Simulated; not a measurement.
## Ir_Al (0) in a 80-atom cell of Al2O3 (R-3c)

Aim: the structure, spin and electronic states of Ir_Al in Al2O3 (R-3c) with charge 0. The model is a cell of 80 host atoms with 1 Al taken out and 1 Ir put in.

Main program and level: unnamed code; plane-wave PAW DFT, PBEsol; relaxation and single points of a defect supercell.

This is a report of a sequence of runs, with most program output left out.

### 1. Set-up

The cell holds 80 atoms: 31 Al, 1 Ir and 48 O. Its edges and angles: a = 10.280 Å, b = 10.280 Å, c = 10.280 Å, α = 55.3°, β = 55.3°, γ = 55.3°. It derives from Al2O3 (space group R-3c). Nearest the centre at fractional (0.426, 0.426, 0.426): Ir2 at 0.00 Å, O26 at 1.86 Å, O20 at 1.86 Å, O49 at 1.86 Å, O18 at 1.97 Å, O25 at 1.97 Å, O47 at 1.97 Å, Al1 at 2.66 Å.

Structure file:

Known beforehand: the electronic dielectric constant, (3.30, 3.30, 3.26), and the static one, (9.72, 9.72, 11.81), computed on the host (DFPT, PBEsol).

The cell's shortest repeat is 9.5 Å.

### 2. Geometry, PBEsol

Each atom starts 0.05 Å or so off its site in a random direction: a symmetric start keeps its symmetry, and would miss off-centre moves and Jahn–Teller distortions. Forces are taken at the zone centre alone.

The input, q0.relax/input.yaml:

```yaml
crystal:
  lattice:
    - [2.38693371, 1.37809682, 4.33826903]
    - [-2.38693371, 1.37809682, 4.33826903]
    - [0.0, -2.75619364, 4.33826903]
  atoms:
    - { symbol: Al, position: [0.64792089, 0.64792089, 0.64792089] }
    - { symbol: Al, position: [0.85207911, 0.85207911, 0.85207911] }
    - { symbol: Al, position: [0.14792089, 0.14792089, 0.14792089] }
    - { symbol: Al, position: [0.35207911, 0.35207911, 0.35207911] }
    - { symbol: O, position: [0.44414023, 0.05585977, 0.75] }
    - { symbol: O, position: [0.94414023, 0.25, 0.55585977] }
    - { symbol: O, position: [0.05585977, 0.75, 0.44414023] }
    - { symbol: O, position: [0.75, 0.44414023, 0.05585977] }
    - { symbol: O, position: [0.25, 0.55585977, 0.94414023] }
    - { symbol: O, position: [0.55585977, 0.94414023, 0.25] }
  supercell: [2, 2, 2]
  defects: [{ substitution: { at: 1, symbol: Ir } }]
basis:
  ecutwfc: 420
  xc_grid: 2
hamiltonian:
  xc: pbesol
kpoints:
  mp_grid: { grid: [1, 1, 1] }
scf:
  occupations: { method: fixed }
  max_iter: 60
output:
  forces: true
  charged_corrections: { epsilon: [3.3, 3.3, 3.26], static_epsilon: [9.72, 9.72, 11.81] }
relax:
  f_tol: 0.01
  max_steps: 80
  random_displacement: { amplitude: 0.05, seed: 3774 }
checkpoint:
  write: "../q0.relax.run"
  compress: false
  write_wavefunctions: true
  write_every: 100000
```

Run with:

```sh
$ dft run input.yaml --threads 2 --pin off --max-ram 3768MiB --backend cpu --events-out ev --progress --plain --runs-dir out
```

The job ended after 40 s (2 threads of Arm Neoverse V2, shared host; peak memory 0.98 GiB; 79 s of CPU time).

The steps of the relaxation:

| step | energy less that of the first step (eV) | largest force component (eV/Å) |
| --- | --- | --- |
| 1 | 0.0000 | 4.8034 |
| 2 | -2.4682 | 1.2074 |
| 3 | -3.1893 | 0.3119 |
| 4 | -3.1970 | 0.0239 |
| 5 | -3.1972 | 0.0087 |

The atoms that moved most (Å, from the sites as typed, ahead of the random displacement, the mean shift of all atoms taken out):

| atom | dx | dy | dz | length |
| --- | --- | --- | --- | --- |
| O49 | 0.118 | -0.003 | 0.039 | 0.125 |
| O20 | -0.062 | -0.101 | 0.039 | 0.125 |
| O26 | -0.056 | 0.104 | 0.039 | 0.125 |
| O18 | 0.065 | -0.059 | -0.071 | 0.113 |
| O47 | 0.019 | 0.086 | -0.071 | 0.113 |
| O25 | -0.084 | -0.027 | -0.071 | 0.113 |
| Ir2 | 0.000 | 0.000 | -0.084 | 0.084 |
| Al1 | 0.000 | 0.000 | -0.048 | 0.048 |

The largest force component ends at 0.0087 eV/Å, within the tolerance of 0.01 eV/Å. The energy fell by 3.20 eV, counted from the randomly displaced start.

Neighbours of Ir2 at the end:

| atom | distance (Å) |
| --- | --- |
| O20 | 2.023 |
| O49 | 2.023 |
| O26 | 2.023 |
| O18 | 2.029 |
| O25 | 2.029 |
| O47 | 2.029 |
| Al1 | 2.621 |
| Al53 | 2.811 |
| Al63 | 2.811 |
| Al33 | 2.812 |

### 3. Levels and charges at this geometry

The relaxed structure is kept and the sampling changed to a 2×2×2 shifted mesh. This run also reports how far each state near the gap is spread.

The sampling is now a 2×2×2 shifted mesh.

The input, q0.point/input.yaml:

```yaml
crystal:
  checkpoint: "../q0.relax.run"
  host: checkpoint
basis:
  ecutwfc: 420
  xc_grid: 2
hamiltonian:
  xc: pbesol
kpoints:
  mp_grid: { grid: [2, 2, 2], shift: [0.5, 0.5, 0.5] }
scf:
  occupations: { method: fermi_dirac, width: 0.01 }
  max_iter: 60
output:
  forces: true
  eigenvalues: true
  charged_corrections:
    epsilon: [3.3, 3.3, 3.26]
    static_epsilon: [9.72, 9.72, 11.81]
    defect_position: [0.426048, 0.426048, 0.426048]
  eigenstates: { localisation: true }
  populations: true
  band_densities: [{ bands: [v1, v1] }, { bands: [c1, c1] }]
  write_density: true
  write_potential: true
  volumetric_format: npy
  elf: true
checkpoint:
  read: "../q0.relax.run"
  write: "../q0.point.run"
  compress: false
  write_wavefunctions: false
  write_every: 100000
```

Elapsed: 74 s, on 2 threads; peak memory 2.1 GiB.

Under PBEsol at a 2×2×2 shifted mesh the largest force component on this structure is 0.06 eV/Å.

States next to the filling edge at the first k-point, on the run's own zero (eigenstates.tsv). The participation number counts the atoms that a state is spread over, of 80; bands count from 0.

| spin | band | energy (eV) | occupation | participation | largest share on | share |
| --- | --- | --- | --- | --- | --- | --- |
| both | 193 | 7.635 | 2.00 | 47.9 | O35 | 0.03 |
| both | 194 | 7.811 | 2.00 | 47.8 | O76 | 0.04 |
| both | 195 | 7.814 | 2.00 | 49.4 | O37 | 0.03 |
| both | 196 | 9.868 | 2.00 | 2.4 | Ir2 | 0.64 |
| both | 197 | 9.885 | 2.00 | 2.4 | Ir2 | 0.64 |
| both | 198 | 9.981 | 2.00 | 2.5 | Ir2 | 0.62 |
| both | 199 | 13.417 | 0.00 | 3.0 | Ir2 | 0.56 |
| both | 200 | 13.425 | 0.00 | 3.0 | Ir2 | 0.56 |
| both | 201 | 14.221 | 0.00 | 79.1 | O18 | 0.02 |
| both | 202 | 15.700 | 0.00 | 77.6 | O18 | 0.02 |
| both | 203 | 16.737 | 0.00 | 66.2 | Al1 | 0.03 |

Under PBEsol at the first k-point of a 2×2×2 shifted mesh, the highest filled state is spread over 2 of 80 atoms, and the lowest empty one, 3.44 eV above it, is spread over 3 of 80 atoms.

Valence electrons by atom (Löwdin), nearest atoms first, with the excess over far atoms of the same element, which can also hold differences between inequivalent host sites (the log counts sites from 0):

| atom | distance from the centre (Å) | electrons | excess |
| --- | --- | --- | --- |
| Ir2 | 0.08 | 15.861 | - |
| O26 | 1.98 | 6.732 | -0.048 |
| O20 | 1.99 | 6.732 | -0.048 |
| O49 | 1.99 | 6.732 | -0.048 |
| O25 | 2.08 | 6.718 | -0.062 |
| O47 | 2.08 | 6.718 | -0.062 |
| O18 | 2.09 | 6.718 | -0.062 |
| Al1 | 2.70 | 1.759 | 0.024 |

Smooth density of the highest filled band in the ac plane at fractional y = 0.426, through the centre, with atoms of Ir and O and Al within 0.45 Å of it.

Ten steps, logarithmic in the rise over the least value, from '0' (0.00 × 1e-1 Å⁻³) to '9' (9.49 × 1e-1 Å⁻³), each cell a mean:
```
00000000000000000000000000000
00000000000000000000000000000
00000000000000000000000000000
00000000000000000000000000000
00000000000000000000000000000
00000000000000000000000000000
00000121110000000000000000000
00000134221000000000000000000
00000024310000000000000000000
00000000100000000000000000000
00000000231233100000000000000
00000000256476420000000000000
00000000036699742000000000000
00000110147889863000000000000
00000011047997632000000000000
00000011014775752000000000000
00000000001231443100000000000
00000000000000011100000000000
00000000000012200000000000000
00000000000001212100000000000
00000000000000002210000000000
00000000000000000110000000000
00000000000000000000000000000
00000000000000000000000000000
```
Columns run along a (10.3 Å), rows up along c (10.3 Å). Atoms in or near the plane, at fractional coordinates: Ir at (0.42, 0.42), O at (0.03, 0.22), O at (0.28, 0.13), Al at (0.43, 0.93), O at (0.03, 0.72), O at (0.27, 0.64), Al at (0.93, 0.43), O at (0.53, 0.21), O at (0.78, 0.13), Al at (0.93, 0.93), O at (0.53, 0.72), O at (0.78, 0.63).

Smooth density of the lowest empty band in the ac plane at fractional y = 0.426, through the centre, with atoms of Ir and O and Al within 0.45 Å of it.

Values in Å⁻³, 13 rows by 16 columns, each cell a mean:
```
0.00 0.00 0.00 0.00 0.00 0.00 0.00 0.00 0.00 0.00 0.00 0.00 0.00 0.00 0.00 0.00
0.00 0.00 0.00 0.00 0.00 0.00 0.00 0.00 0.00 0.00 0.00 0.00 0.00 0.00 0.00 0.00
0.00 0.00 0.00 0.01 0.00 0.00 0.00 0.00 0.00 0.00 0.00 0.00 0.00 0.00 0.00 0.00
0.00 0.00 0.00 0.01 0.01 0.00 0.00 0.00 0.00 0.00 0.00 0.00 0.00 0.00 0.00 0.00
0.00 0.00 0.00 0.00 0.04 0.04 0.00 0.00 0.00 0.00 0.00 0.00 0.00 0.00 0.00 0.00
0.00 0.00 0.00 0.00 0.00 0.04 0.03 0.00 0.00 0.00 0.00 0.00 0.00 0.00 0.00 0.00
0.00 0.00 0.00 0.00 0.01 0.13 0.49 0.08 0.00 0.00 0.00 0.00 0.00 0.00 0.00 0.00
0.00 0.00 0.00 0.00 0.01 0.13 0.35 0.33 0.09 0.00 0.00 0.00 0.00 0.00 0.00 0.00
0.00 0.00 0.00 0.00 0.00 0.00 0.07 0.38 0.07 0.00 0.00 0.00 0.00 0.00 0.00 0.00
0.00 0.00 0.00 0.00 0.00 0.00 0.00 0.02 0.03 0.00 0.00 0.00 0.00 0.00 0.00 0.00
0.00 0.00 0.00 0.00 0.00 0.00 0.00 0.01 0.04 0.01 0.00 0.00 0.00 0.00 0.00 0.00
0.00 0.00 0.00 0.00 0.00 0.00 0.00 0.00 0.01 0.01 0.00 0.00 0.00 0.00 0.00 0.00
0.00 0.00 0.00 0.00 0.00 0.00 0.00 0.00 0.00 0.00 0.00 0.00 0.00 0.00 0.00 0.00
```
Columns run along a (10.3 Å), rows up along c (10.3 Å). Atoms in or near the plane, at fractional coordinates: Ir at (0.42, 0.42), O at (0.03, 0.22), O at (0.28, 0.13), Al at (0.43, 0.93), O at (0.03, 0.72), O at (0.27, 0.64), Al at (0.93, 0.43), O at (0.53, 0.21), O at (0.78, 0.13), Al at (0.93, 0.93), O at (0.53, 0.72), O at (0.78, 0.63).

Valence density in the ac plane at fractional y = 0.426, through the centre, with atoms of Ir and O and Al within 0.45 Å of it. It is the smooth field of the valence electrons, not physical close to the nuclei.

Values in e/Å³, 13 rows by 16 columns, each cell a mean:
```
0.2 0.1 0.1 0.4 0.5 0.2 0.1 0.1 0.2 0.1 0.1 0.4 0.5 0.2 0.1 0.1
0.2 0.2 0.1 0.3 0.6 0.4 0.2 0.1 0.2 0.2 0.1 0.3 0.7 0.4 0.2 0.1
0.4 0.1 0.1 0.2 0.3 0.2 0.3 0.7 0.4 0.1 0.1 0.2 0.2 0.2 0.3 0.7
2.8 0.6 0.2 0.9 1.6 0.5 0.3 1.7 2.8 0.6 0.2 0.6 1.1 0.4 0.3 1.7
1.5 0.9 0.2 0.6 3.2 1.9 0.3 0.3 1.5 0.9 0.2 0.6 3.3 2.3 0.3 0.3
0.1 0.2 0.1 0.1 0.5 1.0 0.4 0.1 0.1 0.2 0.1 0.1 0.6 1.3 0.5 0.1
0.1 0.1 0.1 0.3 0.4 2.5 4.3 1.7 0.2 0.1 0.1 0.3 0.2 0.2 0.2 0.1
0.2 0.2 0.2 0.5 0.6 1.6 7.3 7.2 1.3 0.2 0.1 0.5 0.7 0.3 0.1 0.1
0.2 0.1 0.1 0.2 0.4 0.4 1.3 2.9 1.5 0.2 0.1 0.2 0.4 0.3 0.3 0.3
1.3 0.2 0.1 0.3 0.4 0.2 0.3 1.1 1.0 0.2 0.1 0.3 0.4 0.2 0.4 1.4
2.9 1.0 0.2 0.8 2.7 1.1 0.2 1.2 3.2 1.1 0.2 0.8 2.7 1.2 0.2 1.0
0.4 0.5 0.2 0.3 1.9 2.3 0.4 0.1 0.6 0.7 0.2 0.3 1.9 2.4 0.5 0.1
0.1 0.1 0.1 0.2 0.2 0.5 0.3 0.1 0.1 0.1 0.1 0.2 0.2 0.5 0.3 0.1
```
Columns run along a (10.3 Å), rows up along c (10.3 Å). Atoms in or near the plane, at fractional coordinates: Ir at (0.42, 0.42), O at (0.03, 0.22), O at (0.28, 0.13), Al at (0.43, 0.93), O at (0.03, 0.72), O at (0.27, 0.64), Al at (0.93, 0.43), O at (0.53, 0.21), O at (0.78, 0.13), Al at (0.93, 0.93), O at (0.53, 0.72), O at (0.78, 0.63).

### 4. One more run at this charge

A result that moves with a numerical setting isn't converged in it, so settings are changed against the first run's last step.

The input, q0.try1/input.yaml:

```yaml
crystal:
  lattice:
    - [4.77386743, 2.75619364, 8.67653806]
    - [-4.77386743, 2.75619364, 8.67653806]
    - [0.0, -5.51238729, 8.67653806]
  atoms:
    - { symbol: Al, position: [0.32269227, 0.32130365, 0.32279398] }
    - { symbol: Ir, position: [0.42338689, 0.42200037, 0.42349789] }
[... 15 atom lines left out ...]
    - { symbol: O, position: [0.37606101, 0.20807197, 0.53304434] }
[... 1 atom line left out ...]
    - { symbol: O, position: [0.26741532, 0.47314675, 0.63936369] }
[... 4 atom lines left out ...]
    - { symbol: O, position: [0.20945518, 0.531552, 0.37617494] }
    - { symbol: O, position: [0.47453044, 0.63787118, 0.26752719] }
[... 2 atom lines left out ...]
    - { symbol: O, position: [0.12566432, 0.77694235, 0.47284071] }
[... 3 atom lines left out ...]
    - { symbol: Al, position: [0.0717453, 0.57478267, 0.57781206] }
[... 13 atom lines left out ...]
    - { symbol: O, position: [0.53292977, 0.37467658, 0.20956786] }
[... 1 atom line left out ...]
    - { symbol: O, position: [0.63925746, 0.2660321, 0.47464147] }
[... 3 atom lines left out ...]
    - { symbol: Al, position: [0.57769972, 0.07036983, 0.57627259] }
[... 9 atom lines left out ...]
    - { symbol: Al, position: [0.57616008, 0.57631577, 0.07186224] }
[... 16 atom lines left out ...]
    - { symbol: O, position: [0.78084426, 0.96849092, 0.62674527] }
  host:
    repeats: [2, 2, 2]
    atoms:
      - { symbol: Al, position: [0.64792089, 0.64792089, 0.64792089] }
      - { symbol: Al, position: [0.85207911, 0.85207911, 0.85207911] }
      # ... 8 more atoms of the perfect host
basis:
  ecutwfc: "25.7 Ry"
  xc_grid: 1
hamiltonian:
  xc: pbesol
kpoints:
  mp_grid: { grid: [1, 1, 1] }
scf:
  occupations: { method: fixed }
  max_iter: 60
output:
  forces: true
  eigenvalues: true
  charged_corrections:
    epsilon: [3.3, 3.3, 3.26]
    static_epsilon: [9.72, 9.72, 11.81]
    defect_position: [0.426048, 0.426048, 0.426048]
```

It took 9.7 s on 2 threads; peak memory 0.73 GiB; 19 s of CPU time.

The run converged with other settings, drawn as a test and not checked for convergence; the results below rest on the first set.

What was changed: basis.ecutwfc = "25.7 Ry" (was 420) and basis.xc_grid = 1 (was 2).

Its energy stands 4.492 eV above that of the sound run.

### 5. What came out

```yaml
charge: 0
total_moment: none, the run has no spin polarisation
energy_gained_in_the_first_finished_relaxation_of_this_state_as_set_up: 3.20 eV, from the randomly displaced start
largest_displacement_from_the_ideal_sites: 0.12 Å
neighbours_of_ir2: O 2.02, O 2.02, O 2.02, O 2.03, O 2.03, O 2.03 Å
move_of_ir2_off_its_site: 0.08 Å
highest_filled_state_at_the_first_k_point: spread over 2 of 80 atoms
lowest_empty_state_at_the_first_k_point: 3.44 eV above it, spread over 3 of 80 atoms
```

What this shows: At charge 0 the cell relaxes by 3.20 eV from its start (a figure that depends in part on that start) in its first finished relaxation; after the last one (PBEsol) atoms stand up to 0.12 Å from the ideal sites; at the first k-point the highest filled state is spread over 2 of 80 atoms and the lowest empty one lies 3.44 eV above it. place-levels (PBEsol) holds charge 0 at 0 μB, and puts (+1/0) at 1.55 eV above the valence top, with a gap of 6.02 eV. The energy fell by 3.197 eV from the randomly displaced start; against the sites as typed, O49 ends farthest off, by 0.12 Å, once the mean shift is taken out. What this leaves open: PBEsol makes the gap too small and tends to spread out bound carriers; spin–orbit coupling, which can matter with heavy atoms, is left out.

[Logs are printed without paths, hosts, clocks, repeated set-up lines and the standing remarks that a program may print on its own settings, such as how far it seeks lower states.]

[Hosts, paths, dates, database ids (printed as entryN), source tags and the programs' standing remarks are cut or masked in the printed files.]

[A defect's name tells the site on which it was built; relaxed atoms can leave that site.]

[For some hosts the program warned that the k-mesh of the response run may be too coarse for force constants and the static dielectric constant; such warnings are not shown here.]
